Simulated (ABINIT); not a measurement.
# Excitons of GaAs (F-43m): kernels and approximations

Aim: the absorption spectrum of GaAs (F-43m) with electron-hole interaction, and what each part of the kernel does.

Main program and level: ABINIT 10.8.3; PBE and many-body steps on it, plane waves.

### 1. Starting point

The structure is cubic, space group F-43m (No. 216). Conventional cell: a = 5.654 Å, b = 5.654 Å, c = 5.654 Å, α = 90.00°, β = 90.00°, γ = 90.00°. Nearest to Ga lie 4 As at 2.45 Å. Nearest to As lie 4 Ga at 2.45 Å. Farther neighbours are not listed.

The cell and positions come from the Crystallography Open Database and are kept as given unless a step says otherwise.

### 2. Empty states on the mesh, 4×4×4 mesh, 119 bands

This step: ABINIT 10.8.3; DFT, PBE, plane waves, norm-conserving pseudopotentials.

The sums over transitions need many empty states on a uniform mesh; this step solves for them.

File run.abi:

```
acell 3*1.0 Angstrom
rprim 
  0.000000000000 2.826850000000 2.826850000000
  2.826850000000 0.000000000000 2.826850000000
  2.826850000000 2.826850000000 0.000000000000
ntypat 2
znucl 31 33
natom 2
typat 1 2
xred 
  0.000000000000 0.000000000000 0.000000000000
  0.250000000000 0.250000000000 0.250000000000
pp_dirpath "pseudos"
pseudos "Ga.upf, As.upf"
ecut 45
ngkpt 4 4 4
nshiftk 1
shiftk 0 0 0
kptopt 1
chksymbreak 0
iscf -2
irdden 1
istwfk *1
nband 119
nbdbuf 10
tolwfr 1e-09
nstep 60
prtvol 0
indata_prefix "in"
outdata_prefix "out"
tmpdata_prefix "tmp"
```

Launch:

```bash
OMP_NUM_THREADS=1 mpirun -n 4 abinit run.abi > log
```

Numbers of over 12 decimals in the logs are rounded to 6 here.

Log:

```text
.Version 10.8.3 of ABINIT. v10.8.2 released Aug 2026.

 Symmetries : space group F-4 3 m (#216); Bravais cF (face-center cubic)
[... echo of the input left out ...]
== DATASET  1 ==================================================================
-   mpi_nproc: 4, omp_nthreads: 1 (-1 if OMP is not activated)

--- !DatasetInfo
iteration_state: {dtset: 1, }
dimensions: {natom: 2, nkpt: 8, mband: 119, nsppol: 1, nspinor: 1, nspden: 1, mpw: 4477, }
cutoff_energies: {ecut:  45.0, pawecutdg:  -1.0, }
[...]
3.02196    3.05490    3.11383    3.11383    3.11383    3.11989    3.11989    3.18360
   3.18360    3.18360    3.23255    3.23255    3.23255    3.26712    3.26712    3.26712
   3.27129    3.27129    3.31827    3.31827    3.31827    3.36094    3.38255
 prteigrs : prtvol=0 or 1, do not print more k-points.

== END DATASET(S) ==============================================================
================================================================================

 -outvars: echo values of variables after computation  --------
            nband         119
             nkpt           8
          spgroup         216
 [... the other variables as echoed above ...]

 Calculation completed.
```

The job ended after 32 s (4 MPI ranks of Arm Neoverse V1, shared host; peak memory 0.35 GiB; 2.1 min of CPU time).

Numbers from this step:

| Quantity | Value |
| --- | --- |
| gap | 0.5078 eV |
| k of the valence top | 0, 0, 0 |
| k of the conduction bottom | 0, 0, 0 |
| least direct gap | 0.5078 eV |
| k points computed | 8 |
| lowest point of the top converged band, above the valence top | 79.6681 eV |

On this mesh the gap is 0.508 eV.

The density comes from a self-consistent run that is not shown.

### 3. Screening, 4×4×4 mesh, 109 bands, screening to 149.7 eV

The RPA dielectric matrix is built and inverted for each q.

This step: RPA screening on PBE, plane waves, norm-conserving pseudopotentials.

run.abi: that of step 2 with these lines changed.

```diff
@@ -20,10 +20,11 @@
 chksymbreak 0
-iscf -2
-irdden 1
 istwfk *1
-nband 119
-nbdbuf 10
-tolwfr 1e-09
-nstep 60
-prtvol 0
+occopt 1
+irdwfk 1
+optdriver 3
+nband 109
+ecuteps 5.5
+inclvkb 2
+awtr 1
+symchi 1
 indata_prefix "in"
```

Log:

```text
.Version 10.8.3 of ABINIT. v10.8.2 released Aug 2026.

 Symmetries : space group F-4 3 m (#216); Bravais cF (face-center cubic)
[... echo of the input left out ...]
== DATASET  1 ==================================================================
-   mpi_nproc: 4, omp_nthreads: 1 (-1 if OMP is not activated)

--- !DatasetInfo
iteration_state: {dtset: 1, }
dimensions: {natom: 2, nkpt: 8, mband: 109, nsppol: 1, nspinor: 1, nspden: 1, mpw: 4477, }
cutoff_energies: {ecut:  45.0, pawecutdg:  -1.0, }
[...]
--------------------------------------------------------------------------------
[... chi0 elements left out ...]
 For q-point:  0.000010 0.000020 0.000030
  dielectric constant = 140.5746
  dielectric constant without local fields = 149.5615

  Average fulfillment of the sum rule on Im[epsilon] for q-point    1 :     33.41  [%]
[... wings left out ...]
  q-point number  2        q = ( 0.250000, 0.000000, 0.000000) [r.l.u.]
--------------------------------------------------------------------------------
[... chi0 elements left out ...]
  Average fulfillment of the sum rule on Im[epsilon] for q-point    2 :     39.21  [%]

 [... 6 further q-points ...]
```

The job ended after 48 s (4 MPI ranks; peak memory 1.1 GiB; 3.2 min of CPU time).

Numbers from this step:

| Property | Result |
| --- | --- |
| ε∞ with local fields, on this mesh, along the program's q direction | 140.6 |
| the same without local fields | 149.6 |
| plasma frequency | 36.65 eV |
| plane waves in the screening matrix | 169 |

Local fields lower ε∞ by 6 %. The value itself is an artefact of the mesh, where one narrow direct gap carries too much weight.

### 4. Self-energy, 4×4×4 mesh, 109 bands, screening to 149.7 eV

The self-energy is evaluated for the states that the input lists, and the levels follow from it, in one-shot runs by the linearised quasiparticle equation.

This step: G0W0 on PBE, plane waves, norm-conserving pseudopotentials.

run.abi: that of step 3 with these lines changed.

```diff
@@ -23,8 +23,15 @@
 irdwfk 1
-optdriver 3
+optdriver 4
 nband 109
+gwcalctyp 0
+ecutsigx 45
+symsigma 1
+nkptgw 1
+kptgw 
+  0.0000000000 0.0000000000 0.0000000000
+bdgw 
+  20 26
 ecuteps 5.5
-inclvkb 2
-awtr 1
-symchi 1
+irdscr 1
+ppmodel 1
 indata_prefix "in"
```

Log:

```text
.Version 10.8.3 of ABINIT. v10.8.2 released Aug 2026.

 Symmetries : space group F-4 3 m (#216); Bravais cF (face-center cubic)
[... echo of the input left out ...]
== DATASET  1 ==================================================================
-   mpi_nproc: 4, omp_nthreads: 1 (-1 if OMP is not activated)

--- !DatasetInfo
iteration_state: {dtset: 1, }
dimensions: {natom: 2, nkpt: 8, mband: 109, nsppol: 1, nspinor: 1, nspden: 1, mpw: 4477, }
cutoff_energies: {ecut:  45.0, pawecutdg:  -1.0, }
[...]
24   9.403 -11.528  -7.015  -4.303   0.802  -0.247 -11.360   0.168   9.571
       25   9.403 -11.528  -7.015  -4.303   0.802  -0.247 -11.360   0.168   9.571
       26   9.403 -11.528  -7.015  -4.303   0.802  -0.247 -11.360   0.168   9.571

== END DATASET(S) ==============================================================
================================================================================

 -outvars: echo values of variables after computation  --------
           etotal      0.0000000000E+00
            nband         109
             nkpt           8
          spgroup         216
 [... the other variables as echoed above ...]

 Calculation completed.
```

Elapsed: 6.4 s, on 4 MPI ranks; peak memory 0.89 GiB.

This step gave:

| Quantity | Value |
| --- | --- |
| G0W0 gap on the points computed | 1.140 eV |
| starting gap on the mesh | 0.5078 eV |
| k of the valence top | 0, 0, 0 |
| k of the conduction bottom | 0, 0, 0 |
| least direct G0W0 gap on the computed points | 1.140 eV |

The gap on the mesh goes from 0.51 eV to 1.14 eV, a correction of +0.63 eV.

The gap opens by 0.632 eV; the next steps shift the empty bands rigidly by 0.632 eV.

### 5. Excitons

Light makes an electron and a hole together. The Bethe-Salpeter equation adds their screened attraction and their exchange, in a window of bands around the gap.

This step: Bethe-Salpeter equation on PBE with a scissors shift, plane waves, norm-conserving pseudopotentials.

run.abi: that of step 4 with these lines changed.

```diff
@@ -23,15 +23,17 @@
 irdwfk 1
-optdriver 4
-nband 109
-gwcalctyp 0
-ecutsigx 45
-symsigma 1
-nkptgw 1
-kptgw 
-  0.0000000000 0.0000000000 0.0000000000
-bdgw 
-  20 26
-ecuteps 5.5
+optdriver 99
+bs_calctype 1
+mbpt_sciss 0.632 eV
+bs_loband 20
+nband 26
+bs_exchange_term 1
+bs_coulomb_term 11
+bs_coupling 0
+bs_algorithm 1
+bs_freq_mesh 0 7 0.05 eV
+zcut 0.15 eV
+ecuteps 4
+ecutwfn 22.5
+inclvkb 2
 irdscr 1
-ppmodel 1
 indata_prefix "in"
```

Log:

```text
.Version 10.8.3 of ABINIT. v10.8.2 released Aug 2026.

 Symmetries : space group F-4 3 m (#216); Bravais cF (face-center cubic)
[... echo of the input left out ...]
== DATASET  1 ==================================================================
-   mpi_nproc: 4, omp_nthreads: 1 (-1 if OMP is not activated)

--- !DatasetInfo
iteration_state: {dtset: 1, }
dimensions: {natom: 2, nkpt: 8, mband: 26, nsppol: 1, nspinor: 1, nspden: 1, mpw: 1588, }
cutoff_energies: {ecut:  22.5, pawecutdg:  -1.0, }
electrons: {nelect:   4.40000000E+01, charge:   0.00000000E+00, occopt:   1.00000000E+00, tsmear:   1.00000000E-02, }

 Exciton: Calculation of dielectric properties by solving the Bethe-Salpeter equation
 in frequency domain and reciprocal space on a transitions basis set.
 Based on a program developed by L. Reining, V. Olevano, F. Sottile,
 S. Albrecht, and G. Onida. Incorporated in ABINIT by M. Giantomassi.

.Using double precision arithmetic ; gwpc =  8

[... cell and pseudopotentials left out ...]
--------------------------------------------------------------------------------

 ==== K-mesh for the wavefunctions ====
 Number of points in the irreducible wedge :     8
[... list of points left out ...]
 Together with 24 symmetry operations and time-reversal symmetry
 yields    64 points in the full Brillouin Zone.

 ==== Q-mesh for the screening function ====
 Number of points in the irreducible wedge :     8
[... list of points left out ...]
 Together with 24 symmetry operations and time-reversal symmetry
 yields    64 points in the full Brillouin Zone.

 vcoul_init : cutoff-mode = AUXILIARY_FUNCTION
 q-points for optical limit:   1
     1)      0.000010    0.000020    0.000030
 setmesh: FFT mesh size selected  =    24x   24x   24
          total number of points  =        13824

 ==== Fundamental parameters for the solution of the Bethe-Salpeter equation: ====
 Algorithm: Direct diagonalization.
 Dimension of the v, W matrices,  npweps  = 113
 Cutoff for the wavefunctions,    npwwfn  = 1471
 Number of k-points in the IBZ,   nkibz   = 8
 Highest empty band included,     nband   = 26
 === Spin UP ===
 Number of resonant transitions          768
 Lowest occupied state                   20
 Highest occupied state                  22
 Lowest unoccupied state                 23
 Highest unoccupied state                26
 Minimum frequency [eV]           Emin    =   0.00
 Maximum frequency [eV]           Emax    =   7.00
 Frequency step [eV]              dE      =   0.05
 Lorentzian broadening [eV]       eta     =   0.15
 RPA L0 with KS energies and KS wavefunctions
 Scissors operator energy [eV] =          0.63
 Local fields effects (v term) included
 Excitonic effects (W term) included
 Full W_GG' included
 W is read from an external SCR file
 Resonant-only calculation (Hermitian case)

 Calculating epsilon_Macro(q-->0,w), along the following directions:
 q = (  0.981728  0.000000  0.000000) [r.l.u.]
 q = (  0.000000  0.981728  0.000000) [r.l.u.]
 q = (  0.000000  0.000000  0.981728) [r.l.u.]
 q = (  0.000000  0.850201  0.850201) [r.l.u.]
 q = (  0.850201  0.000000  0.850201) [r.l.u.]
 q = (  0.850201  0.850201  0.000000) [r.l.u.]
 Number of electrons calculated from density =   43.3868; Expected =   44.0000
 average of density, n =  0.142306
 r_s =    1.1882
 omega_plasma =   36.3887 [eV]

. Writing resonant excitonic Hamiltonian on file out_BSR; file size=   0.00 [Gb].
 Direct diagonalization of the resonant excitonic Hamiltonian, Matrix size= 768
. Using LAPACK sequential version.
 Excitonic eigenvalues in eV up to n=   32
   1.12885   1.12912   1.12917   2.64819   2.65911   2.65939   2.68681   2.69920
   2.69936   2.73478   2.73483   2.75796   2.75800   2.75973   2.76208   2.76211
   2.76429   2.76450   2.76452   2.76684   2.76685   2.79951   2.80014   2.80017
   2.80108   2.80131   2.80135   4.26433   4.26625   4.26772   4.28575   4.28674

 First excitonic eigenvalue=    1.13 [eV]
 Last  excitonic eigenvalue=   17.65 [eV]

 GW  direct gap       1.14  0.00 [eV]
 EXC direct gap       1.13  0.00 [eV]
 EXC binding energy   0.01  0.00 [eV]

 Excitonic eigenvalues up to the GW energy gap [eV]
  1 (  1.13  0.00)
  2 (  1.13  0.00)
  3 (  1.13  0.00)

 Macroscopic dielectric function:
 omega [eV] <KS_RPA_nlf>  <GW_RPA_nlf>  <BSE>
   0.0000 146.2141   0.0000  78.2692   0.0000  83.1725   0.0000
   0.0500 146.9572   6.6277  78.3754   0.6838  83.2908   0.7619
   0.1000 149.2003  13.8661  78.6962   1.3822  83.6477   1.5404
   0.1500 152.9670  22.4493  79.2377   2.1106  84.2503   2.3531
   0.2000 158.2197  33.3916  80.0102   2.8862  85.1105   3.2193
   0.2500 164.6600  48.2112  81.0293   3.7287  86.2455   4.1618
   0.3000 171.1999  69.2077  82.3157   4.6620  87.6791   5.2077
   0.3500 174.6563  99.5031  83.8969   5.7157  89.4423   6.3913
   0.4000 167.1642 141.3941  85.8080   6.9279  91.5751   7.7563
   0.4500 134.7357 189.0931  88.0938   8.3487  94.1283   9.3608

 Writing KS-RPA macroscopic dielectric function without local fields to file: out_RPA_NLF_MDF
 Writing GW-RPA macroscopic dielectric function without local fields to file: out_GW_NLF_MDF
 Writing EXC Macroscopic dielectric function to file: out_EXC_MDF

== END DATASET(S) ==============================================================
================================================================================

 -outvars: echo values of variables after computation  --------
           etotal      0.0000000000E+00
            nband          26
             nkpt           8
          spgroup         216
 [... the other variables as echoed above ...]

 Calculation completed.
```

It took 22 s on 4 MPI ranks; peak memory 0.39 GiB.

This step gave:

| Item | Value |
| --- | --- |
| direct gap of the transition levels | 1.140 eV |
| transitions in the window | 768 |
| first strong exciton (over a fiftieth of the strongest listed) | 1.129 eV |
| lowest state | 1.129 eV |
| binding of the lowest state below the direct gap | 0.01115 eV |
| Coulomb term of one mesh cell | 0.02042 eV |

The binding is 0.55 times the screened Coulomb term of one mesh cell (0.02 eV), so it is not shown settled.

The lowest state lies at 1.129 eV, 0.011 eV under the direct gap.

Lines within 3 meV are set at the lowest of them, and the highest group, which the list may cut short, is left out. Exciton lines, with heights relative to the strongest:

```tsv
position (eV)	lines merged	oscillator strength, relative
1.129	3	100
2.648	1	15
2.659	2	25
2.687	1	0.0
2.699	2	1.4
2.735	2	1.3
```

Mean over the three Cartesian directions of q; broadening 0.15 eV; transition window only. Limits: finite bands, cutoff and mesh; no spin-orbit coupling; coarse k mesh; exciton not shown settled in the k mesh. Table of ε₂ by photon energy; read off at these points:

```tsv
photon energy (eV)	BSE	no electron-hole interaction	Kohn-Sham, no shift
0.00	0	0	0
0.20	3.22	2.89	33.4
0.40	7.76	6.93	141
0.50	11.3	10.0	218
0.60	16.6	14.7	158
0.80	40.7	35.5	44.7
1.00	138	119	18.5
1.15	237	222	12.1
1.20	198	192	11.0
1.40	57.4	56.1	9.15
1.60	23.7	22.5	11.1
1.80	14.2	13.0	20.6
2.00	11.9	10.2	62.8
2.15	13.4	10.6	106
2.20	14.8	11.3	88.8
2.40	30.1	18.7	26.6
2.60	94.6	51.7	11.5
2.65	108	70.9	9.89
2.75	82.6	108	7.76
2.80	61.9	102	7.06
3.00	20.2	32.1	5.74
3.20	9.88	13.1	6.20
3.40	6.54	7.76	9.61
3.60	5.52	6.07	23.6
3.80	6.10	6.21	32.8
4.00	9.68	8.88	41.3
4.20	24.8	20.3	54.2
4.40	32.5	32.8	30.2
4.60	37.1	41.7	11.7
4.80	38.2	50.7	8.86
4.85	38.3	55.7	9.43
5.00	22.0	36.2	11.2
5.20	8.69	13.2	14.5
5.40	6.00	8.84	12.2
5.60	6.95	11.3	7.55
5.80	8.73	13.1	9.55
6.00	10.2	13.9	4.24
6.20	6.14	7.70	2.33
6.40	7.51	9.77	1.63
6.60	4.26	4.86	1.69
6.80	2.31	2.58	2.80
```

### 6. Triplet (no exchange term)

run.abi: that of step 5 with these lines changed.

```diff
@@ -27,4 +27,4 @@
 bs_loband 20
-nband 26
-bs_exchange_term 1
+nband 24
+bs_exchange_term 0
 bs_coulomb_term 11
@@ -32,3 +32,3 @@
 bs_algorithm 1
-bs_freq_mesh 0 7 0.05 eV
+bs_freq_mesh 0 5 0.05 eV
 zcut 0.15 eV
```

Log:

```text
.Version 10.8.3 of ABINIT. v10.8.2 released Aug 2026.

 Symmetries : space group F-4 3 m (#216); Bravais cF (face-center cubic)
[... echo of the input left out ...]
== DATASET  1 ==================================================================
-   mpi_nproc: 4, omp_nthreads: 1 (-1 if OMP is not activated)

--- !DatasetInfo
iteration_state: {dtset: 1, }
dimensions: {natom: 2, nkpt: 8, mband: 24, nsppol: 1, nspinor: 1, nspden: 1, mpw: 1588, }
cutoff_energies: {ecut:  22.5, pawecutdg:  -1.0, }
electrons: {nelect:   4.40000000E+01, charge:   0.00000000E+00, occopt:   1.00000000E+00, tsmear:   1.00000000E-02, }

 Exciton: Calculation of dielectric properties by solving the Bethe-Salpeter equation
 in frequency domain and reciprocal space on a transitions basis set.
 Based on a program developed by L. Reining, V. Olevano, F. Sottile,
 S. Albrecht, and G. Onida. Incorporated in ABINIT by M. Giantomassi.

.Using double precision arithmetic ; gwpc =  8

[... cell and pseudopotentials left out ...]
--------------------------------------------------------------------------------

 ==== K-mesh for the wavefunctions ====
 Number of points in the irreducible wedge :     8
[... list of points left out ...]
 Together with 24 symmetry operations and time-reversal symmetry
 yields    64 points in the full Brillouin Zone.

 ==== Q-mesh for the screening function ====
 Number of points in the irreducible wedge :     8
[... list of points left out ...]
 Together with 24 symmetry operations and time-reversal symmetry
 yields    64 points in the full Brillouin Zone.

 vcoul_init : cutoff-mode = AUXILIARY_FUNCTION
 q-points for optical limit:   1
     1)      0.000010    0.000020    0.000030
 setmesh: FFT mesh size selected  =    24x   24x   24
[...]
q = (  0.850201  0.850201  0.000000) [r.l.u.]
 Number of electrons calculated from density =   43.3868; Expected =   44.0000
 average of density, n =  0.142306
 r_s =    1.1882
 omega_plasma =   36.3887 [eV]

. Writing resonant excitonic Hamiltonian on file out_BSR; file size=   0.00 [Gb].
 Direct diagonalization of the resonant excitonic Hamiltonian, Matrix size= 384
. Using LAPACK sequential version.
 Excitonic eigenvalues in eV up to n=   32
   1.10552   1.10597   1.10602   2.58625   2.60260   2.60287   2.67323   2.67369
   2.67551   2.70330   2.70340   2.75596   2.75599   2.75784   2.76015   2.76018
   2.76341   2.76342   2.76441   2.76464   2.76466   2.79948   2.80010   2.80013
   2.80116   2.80120   2.80127   4.21907   4.23188   4.23949   4.25332   4.25986

 First excitonic eigenvalue=    1.11 [eV]
 Last  excitonic eigenvalue=   11.99 [eV]

 GW  direct gap       1.14  0.00 [eV]
 EXC direct gap       1.11  0.00 [eV]
 EXC binding energy   0.03  0.00 [eV]

 Excitonic eigenvalues up to the GW energy gap [eV]
  1 (  1.11  0.00)
  2 (  1.11  0.00)
  3 (  1.11  0.00)

 Macroscopic dielectric function:
 omega [eV] <KS_RPA_nlf>  <GW_RPA_nlf>  <BSE>
   0.0000 144.9545   0.0000  77.1446   0.0000  84.4528   0.0000
   0.0500 145.6975   6.6269  77.2507   0.6833  84.5798   0.8211
   0.1000 147.9401  13.8646  77.5713   1.3812  84.9633   1.6609
[...]
0.4000 165.8965 141.3879  84.6779   6.9237  93.5137   8.4485
   0.4500 133.4658 189.0861  86.9622   8.3440  96.2796  10.2298

 Writing KS-RPA macroscopic dielectric function without local fields to file: out_RPA_NLF_MDF
 Writing GW-RPA macroscopic dielectric function without local fields to file: out_GW_NLF_MDF
 Writing EXC Macroscopic dielectric function to file: out_EXC_MDF

== END DATASET(S) ==============================================================
================================================================================

 -outvars: echo values of variables after computation  --------
           etotal      0.0000000000E+00
            nband          24
             nkpt           8
          spgroup         216
 [... the other variables as echoed above ...]

 Calculation completed.
```

It took 7.8 s on 4 MPI ranks; peak memory 0.39 GiB.

The lowest triplet lies at 1.106 eV; without spin-orbit coupling triplets are dark, so no spectrum is read.

[end of part 1 of 3]

[Paths, hosts, dates, memory and timing lines, banners, echoed tables and standing remarks are left out of the program output.]

[Logs are printed without paths, hosts, clocks, repeated set-up lines and the standing remarks that a program may print on its own settings, such as how far it seeks lower states.]

[Runs of the session that timed out or met a known fault of the program may be left out.]

[Hosts, paths, dates, database ids (printed as entryN), source tags and the programs' standing remarks are cut or masked in the printed files.]

[G0W0 gaps are taken among the corrected bands and points alone; a level outside them can change the order at an edge.]

[Where the unnamed code stands beside ABINIT at settings called matched, ABINIT's density can come from a denser mesh and the files from another edition; pairs whose starting gaps differed by over 0.03 eV were left out, so agreement reads better than it is.]
